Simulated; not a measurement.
# Quasi-harmonic thermodynamics of AlAs (F-43m), part 3 of 3

Wanted: α(T), C_P(T) and B(T) of AlAs in the quasi-harmonic approximation.

Measurements to reproduce:
- heat capacity C_P per formula unit 45.8 J/mol/K and bulk modulus 77 GPa near room temperature (given in “High-Throughput Prediction of Finite-Temperature Properties using the Quasi-Harmonic Approximation”, 2016, arXiv:1603.06924)

DFT LDA, scalar-relativistic, plane waves, PAW (the session's first sound run).

So far, isothermal bulk modulus at 298 K (GPa): step 5 (the quasi-harmonic study, functional LDA, q-mesh 2×2×2) 72.5; step 6 (q-mesh 4×4×4) 72.7.

## (7) A new level, relaxed again

The functional, the potentials or the cutoff change, so the crystal is relaxed again at the new setting.

This step: DFT PBE, scalar-relativistic, plane waves, PAW.

Input file input.yaml:

```yaml
crystal:
  lattice:
    - [0.0, 2.8145444998, 2.8145444998]
    - [2.8145444998, 0.0, 2.8145444998]
    - [2.8145444998, 2.8145444998, 0.0]
  atoms:
    - { symbol: Al, position: [0.0, 0.0, 0.0] }
    - { symbol: As, position: [0.25, 0.25, 0.25] }
kpoints:
  mp_grid: { grid: [8, 8, 8] }
hamiltonian:
  xc: pbe
scf:
  occupations: { method: fixed }
output:
  forces: true
  stress: true
  eigenvalues: true
relax:
  adjacent_minimum: "off"
  f_tol: 0.001
  max_steps: 60
  cell: { stress_tol: 0.01 }
```

Total energies of two functionals don't compare.

The run is started by

```sh
$ dft run input.yaml --threads 4 --pin off --max-ram 8192MiB --backend cpu --events-out ev --progress --plain --runs-dir out
```

Numbers of over 12 decimals in the logs are rounded to 6 here.

Output:

```text
[...]
Crystal: 2 atoms, lattice volume = 44.592 Å³
Basis set: ecut = 420 eV, 893 PW (Γ), exchange–correlation on 54×54×54 points (8 copies of the dense FFT grid, shifted against one another)
Bands: 13, of which v1, the nominal top of the filled ones, is band 9 counted from 1 (8 counted from 0)
Symmetry: 24 space group operations
[...]
k-points: 29 of 512 (time reversal used)
[...]
SCF iter   1: F=—  HF=-5394.586931 eV  |F-HF|=—  |Δ(HF+E_count)|=         —  Δρ=1.58e-3  dr2=2.03e-3  ethr=1.77e-3  ⟨swp⟩=4.8  Hψ=1943  notcnv=0  defer=50
[...]
SCF iter   6: F=-5394.586167 eV  HF=-5394.586167 eV  |F-HF|=5.53e-10  |Δ(HF+E_count)|=   3.96e-9  Δρ=9.83e-7  dr2=2.55e-10  ethr=1.85e-11  ⟨swp⟩=3.6  Hψ=1863  notcnv=0
SCF 1 converged in 6 iterations: F = -5394.586167 eV  dr2 = 2.55e-10
[...]
relax step   1: F+E_penalty+E_count = -5394.58616671 eV  Δ(F+E_penalty+E_count) = +0.000e0 eV  max|allowed force component| = 8.963e-17 eV/Å  Δτ_max = 0.0000 Å  P = +3.950 GPa  Ω = 44.592 Å³  (6 SCF iters, dr2 threshold 1.00e-7 eV, accepted)
Crystal: 2 atoms, lattice volume = 46.603 Å³
Basis set: ecut = 420 eV, 941 PW (Γ), exchange–correlation on 54×54×54 points (8 copies of the dense FFT grid, shifted against one another)
[...]
SCF iter   5: F=-5394.613299 eV  HF=-5394.613299 eV  |F-HF|=3.08e-8  |Δ(HF+E_count)|=   1.35e-6  Δρ=8.52e-6  dr2=2.55e-8  ethr=1.11e-9  ⟨swp⟩=6.3  Hψ=2076  notcnv=0
SCF 2 converged in 5 iterations: F = -5394.613299 eV  dr2 = 2.55e-8
relax step   2: F+E_penalty+E_count = -5394.61329869 eV  Δ(F+E_penalty+E_count) = -2.713e-2 eV  max|allowed force component| = 1.402e-17 eV/Å  Δτ_max = 0.0000 Å  P = +0.560 GPa  Ω = 46.603 Å³  energy of the carried Pulay correction = -3.708e-4 eV  (5 SCF iters, dr2 threshold 2.00e-7 eV, accepted)
Crystal: 2 atoms, lattice volume = 46.952 Å³
[...]
SCF iter   4: F=-5394.613892 eV  HF=-5394.613892 eV  |F-HF|=3.11e-8  |Δ(HF+E_count)|=   1.47e-7  Δρ=1.11e-5  dr2=3.67e-8  ethr=1.11e-9  ⟨swp⟩=7.8  Hψ=2330  notcnv=0
SCF 3 converged in 4 iterations: F = -5394.613892 eV  dr2 = 3.67e-8
relax step   3: F+E_penalty+E_count = -5394.61389189 eV  Δ(F+E_penalty+E_count) = -5.932e-4 eV  max|allowed force component| = 2.458e-17 eV/Å  Δτ_max = 0.0000 Å  P = +0.044 GPa  Ω = 46.952 Å³  energy of the carried Pulay correction = -4.336e-4 eV  (4 SCF iters, dr2 threshold 2.00e-7 eV, accepted)
[...]
relax step   4: F+E_penalty+E_count = -5394.61389081 eV  Δ(F+E_penalty+E_count) = +1.081e-6 eV  max|allowed force component| = 2.703e-17 eV/Å  Δτ_max = 0.0000 Å  P = +0.001 GPa  Ω = 46.982 Å³  energy of the carried Pulay correction = -4.391e-4 eV  (4 SCF iters, dr2 threshold 4.93e-9 eV, accepted)
[...]
relax step   5: F+E_penalty+E_count = -5394.61444340 eV  Δ(F+E_penalty+E_count) = -5.526e-4 eV  max|allowed force component| = 3.686e-17 eV/Å  Δτ_max = 0.0000 Å  P = +0.017 GPa  Ω = 46.982 Å³  stress off target by 1.72e-2 GPa  SCF on the basis re-selected at this cell (its energy is not comparable with the rows above)  (6 SCF iters)
[...]
relax step   6: F+E_penalty+E_count = -5394.61444195 eV  Δ(F+E_penalty+E_count) = +1.457e-6 eV  max|allowed force component| = 2.458e-17 eV/Å  Δτ_max = 0.0000 Å  P = -0.000 GPa  Ω = 46.994 Å³  energy of the carried Pulay correction = -2.099e-6 eV  (3 SCF iters, dr2 threshold 7.38e-10 eV, accepted)
[...]
SCF iter   1: F=—  HF=-5394.614450 eV  |F-HF|=—  |Δ(HF+E_count)|=         —  Δρ=1.96e-6  dr2=1.23e-9  ethr=5.33e-8  ⟨swp⟩=2.4  Hψ=2880  notcnv=0  defer=51
eigensolver tolerance schedule: the retry pair's looser diagonalisation over-reported the residual by 7779.51 of it (diagonalisation noise at 0.15 of the residual, at the tolerance the schedule requests for it); recorded, not acted on — ethr = c·dr2/N_el stays at c = 1.0e-1
SCF iter   2: F=—  HF=-5394.614455 eV  |F-HF|=—  |Δ(HF+E_count)|=   5.35e-6  Δρ=1.02e-6  dr2=4.55e-10  ethr=6.85e-12  ⟨swp⟩=2.9  Hψ=702  notcnv=0  defer=15
[...]
SCF iter   6: F=-5394.614455 eV  HF=-5394.614455 eV  |F-HF|=1.82e-12  |Δ(HF+E_count)|=  9.09e-13  Δρ=7.55e-9  dr2=3.64e-14  ethr=1.00e-12  ⟨swp⟩=6.4  Hψ=1833  notcnv=0
SCF 7 converged in 6 iterations: F = -5394.614455 eV  dr2 = 3.64e-14
relax step   7: F+E_penalty+E_count = -5394.61445487 eV  Δ(F+E_penalty+E_count) = -1.292e-5 eV  max|allowed force component| = 3.795e-17 eV/Å  Δτ_max = 0.0000 Å  P = -0.000 GPa  Ω = 46.994 Å³  stress off target by 6.42e-5 GPa  SCF on the basis re-selected at this cell (its energy is not comparable with the rows above)  (6 SCF iters)
[...]
SCF converged after 6 iterations
Free energy (F): -5394.614455 eV
[...]
Internal energy: -5394.614455 eV  (E = F + TS)
E sigma→0 (E₀):  -5394.614455 eV
Fermi energy:    5.983495 eV
[...]
--- Stress (GPa, compression-positive) ---
       -0.000064      -0.000000       0.000000
       -0.000000      -0.000064       0.000000
        0.000000       0.000000      -0.000064
  P = ⅓ Tr σ = -0.0001 GPa (-0.001 kbar)
--- Band table (eV; the first three rows and the last of 29) ---
  k-point 0: bands = [... 5 lower, -5.6847, 5.9835, 5.9835, 5.9835, 7.7585, 10.2249, 10.2249, 10.2249]
  k-point 1: bands = [... 5 lower, -5.5391, 4.5612, 5.8290, 5.8290, 8.5629, 10.4971, 10.4971, 10.5761]
  k-point 2: bands = [... 5 lower, -5.1366, 2.6660, 5.5224, 5.5224, 8.4550, 10.8404, 10.8404, 12.2302]
  k-point 28: bands = [... 5 lower, -3.8071, 1.0007, 2.9479, 3.2864, 10.2998, 11.4475, 11.5672, 12.0092]
--- Relaxed structure (5 steps of the walk, 5 accepted, 2 SCFs on fresh bases) ---
[...]
cell:  # Å, volume = 46.9944 Å³
    - [0, 2.864214, 2.864214]
    - [2.864214, 0, 2.864214]
    - [2.864214, 2.864214, 0]
  atoms:
    - { symbol: Al, position: [0, 0, 0] }
    - { symbol: As, position: [0.25, 0.25, 0.25] }
```

The job ended after 4 s (4 threads of Arm Neoverse V1, shared host; peak memory 0.34 GiB).

Step by step:

```tsv
step	energy less that of the first step (eV)	largest force component (eV/Å)	pressure (GPa)	volume (Å³)
1	0.0000	0.0000	3.95	44.59
2	-0.0271	0.0000	0.56	46.60
3	-0.0277	0.0000	0.04	46.95
4	-0.0277	0.0000	0.00	46.98
5*	-0.0283	0.0000	0.02	46.98
6	-0.0283	0.0000	0.00	46.99
7*	-0.0283	0.0000	0.00	46.99
```

Relaxation steps marked * repeat the geometry before them on a plane-wave basis chosen anew for their cell, so energy and pressure can jump there.

The run keeps the 24 symmetry operations that it works with, so distortions that break them were not tested.

```tsv
conventional cell, symmetrised	before	after	change
a (Å)	5.629	5.728	+1.8 %
b (Å)	5.629	5.728	+1.8 %
c (Å)	5.629	5.728	+1.8 %
volume (Å³/atom)	22.30	23.50	+5.4 %
```

Final coordinates:

```xyz
2
Lattice="0.0000 2.8642 2.8642 2.8642 0.0000 2.8642 2.8642 2.8642 0.0000" Properties=species:S:1:pos:R:3 pbc="T T T"
Al    0.0000    0.0000    0.0000
As    1.4321    1.4321    1.4321
```

Numbers from this step:

```
pressure          : -6.42e-5 GPa
gap on the k-mesh : 1.504 eV
volume per atom   : 23.50 Å³
```

The residual pressure is -6.4e-5 GPa, small enough for phonons.

## (8) The quasi-harmonic study, q-mesh 4×4×4 (run 2)

Thermal expansion follows from how the free energy of the vibrations (and of the electrons in a metal) changes with strain, so the program makes strained cells, their phonons and a fit in one run.

input.yaml, the sections that differ from step 7:

```yaml
crystal:
  lattice:
    - [0.0, 2.8642140986, 2.8642140986]
    - [2.8642140986, 0.0, 2.8642140986]
    - [2.8642140986, 2.8642140986, 0.0]
  atoms:
    - { symbol: Al, position: [0.0, 0.0, 0.0] }
    - { symbol: As, position: [0.25, 0.25, 0.25] }
output:
  eigenvalues: true
phonons:
  method: dfpt
  qmesh: [4, 4, 4]
  temperatures: { t_max: 800.0, t_step: 50 }
  thermal_expansion: {}
# kpoints, hamiltonian, scf: as in step 7
# relax: removed
```

Output:

```text
[...]
Crystal: 2 atoms, lattice volume = 46.994 Å³
Basis set: ecut = 487.2 eV, 1139 PW (Γ), exchange–correlation on 60×60×60 points (8 copies of the dense FFT grid, shifted against one another)
Bands: 13, of which v1, the nominal top of the filled ones, is band 9 counted from 1 (8 counted from 0)
Symmetry: 24 space group operations
[...]
800.00    4.07176    4.07176    4.07176    47.7346 |    6.60    6.60    6.60   19.81 |   18.13 |    49.608    49.062 |    60.50    61.18
[...]
vibrations' free energy: its fit passes through its cells
  the electrons' free energy at temperature is not in it: every band gap is over 0.83 eV
  free energies summed between the sampled wave vectors
[...]
band gaps on the cells' k-points are 1.455 to 1.541 eV
[key lines of the parts left out:]
SCF converged after 7 iterations
Free energy (F): -5394.615220 eV
Fermi energy:    5.983458 eV
P = ⅓ Tr σ = 0.0002 GPa (0.002 kbar)
```

It took 7 min on 4 threads; peak memory 1.3 GiB; 27 min of CPU time.

Changing the level of theory (LDA → PBE) takes the volume expansion at 298 K from 12.2 to 15.0 × 10⁻⁶/K and B_T from 72.7 to 64.6 GPa.

## (9) The series together

Times are for 4 threads of Arm Neoverse V1, shared host. The series side by side:

```tsv
no.	functional	cutoff (eV)	k-mesh	q-mesh	method	pressure (GPa)	volume expansion coefficient at 298 K (1e-6/K)	C_P at 298 K (J/mol-atom/K)	isothermal bulk modulus at 298 K (GPa)	time	memory (GiB)
1	lda	487.2	8×8×8	2×2×2	dfpt	0	8.559	21.94	72.51	95 s	0.72
2	lda	487.2	8×8×8	4×4×4	dfpt	0	12.19	22.04	72.75	7.2 min	1.2
3	pbe	487.2	8×8×8	4×4×4	dfpt	0	15.04	22.26	64.61	7 min	1.3
```

The runs together, line volume. Table of expansion coefficient, volume by temperature; values in 1e-6/K:

```tsv
temperature (K)	lda, 487.2, 8×8×8, 2×2×2, dfpt, 0	lda, 487.2, 8×8×8, 4×4×4, dfpt, 0	pbe, 487.2, 8×8×8, 4×4×4, dfpt, 0
0	0	0	0
50	-4.77	-2.42	-1.53
100	-2.58	0.56	2.55
150	1.87	5.31	7.84
200	5.11	8.66	11.4
250	7.21	10.8	13.6
298	8.56	12.2	15.0
300	8.6	12.2	15.1
350	9.57	13.2	16.1
400	10.3	13.9	16.9
450	10.8	14.5	17.4
500	11.3	15.0	17.9
550	11.6	15.3	18.3
600	12.0	15.7	18.7
650	12.2	16.0	19.0
700	12.5	16.2	19.3
750	12.7	16.5	19.6
800	13.0	16.7	19.8
```

The runs together, line C_P. Heat capacity, C_P against temperature; values in J/mol-atom/K:

```tsv
temperature (K)	lda, 487.2, 8×8×8, 2×2×2, dfpt, 0	lda, 487.2, 8×8×8, 4×4×4, dfpt, 0	pbe, 487.2, 8×8×8, 4×4×4, dfpt, 0
0	0	0	0
50	5.64	5.36	5.4
100	11.6	11.7	12.0
150	16.2	16.3	16.7
200	19.1	19.2	19.6
250	20.9	21.0	21.2
298	21.9	22.0	22.3
300	22.0	22.1	22.3
350	22.7	22.8	23.0
400	23.2	23.3	23.4
450	23.6	23.7	23.8
500	23.8	23.9	24.0
550	24.0	24.1	24.2
600	24.2	24.3	24.4
650	24.3	24.4	24.5
700	24.4	24.5	24.6
750	24.5	24.6	24.7
800	24.6	24.7	24.8
```

## (10) Outcome

```yaml
settings_of_these_figures: PBE, 487.2 eV, k 8×8×8, q 4×4×4
volume_expansion_coefficient_at_298_k: 15.04 1e-6/K
c_p_at_298_k: 22.26 J/mol-atom/K
entropy_at_298_k: 27.92 J/mol-atom/K
isothermal_bulk_modulus_at_298_k: 64.61 GPa
grueneisen_parameter_at_298_k: 0.6234
volume_at_298_k: 23.65 Å³/atom
principal_linear_expansion_coefficients_at_298_k: 5.012, 5.012, 5.012 1e-6/K
```

What this shows: Near room temperature AlAs expands by 15.0 × 10⁻⁶/K in volume by PBE, with C_P = 22.3 J/(mol K) per mole of atoms and B_T = 64.6 GPa. At low temperature the volume shrinks on warming, because modes with negative Grüneisen parameters outweigh the rest; the coefficient turns positive near 70 K. C_P at room temperature is 89 % of the classical 3R an atom, so the stiffest modes are still partly frozen out. A measured bulk modulus near room temperature is 77 GPa (arXiv:1603.06924); the calculated 64.6 GPa differs by -16 %. The table does not say whether its value is isothermal or adiabatic. A measured heat capacity per formula unit near room temperature is 45.8 J/mol/K (arXiv:1603.06924); the calculated 44.5 J/mol/K differs by -3 %. The levels of theory differ by up to 2.8 × 10⁻⁶/K in the volume expansion at 298 K. The interpolation has no quadrupole term, so branches near the zone centre are less sure, since this crystal has sites that are not centres of inversion.

[Logs are printed without paths, hosts, clocks, repeated set-up lines and the standing remarks that a program may print on its own settings, such as how far it seeks lower states.]

[Hosts, paths, dates, database ids (printed as entryN), source tags and the programs' standing remarks are cut or masked in the printed files.]

[A step with changed settings may run another functional than the one named; its input shows which.]

[Pressures of single members of a volume series are the stress at the run's cutoff; with an incomplete basis they can lie off −dE/dV of the same runs, and they are not shown converged.]
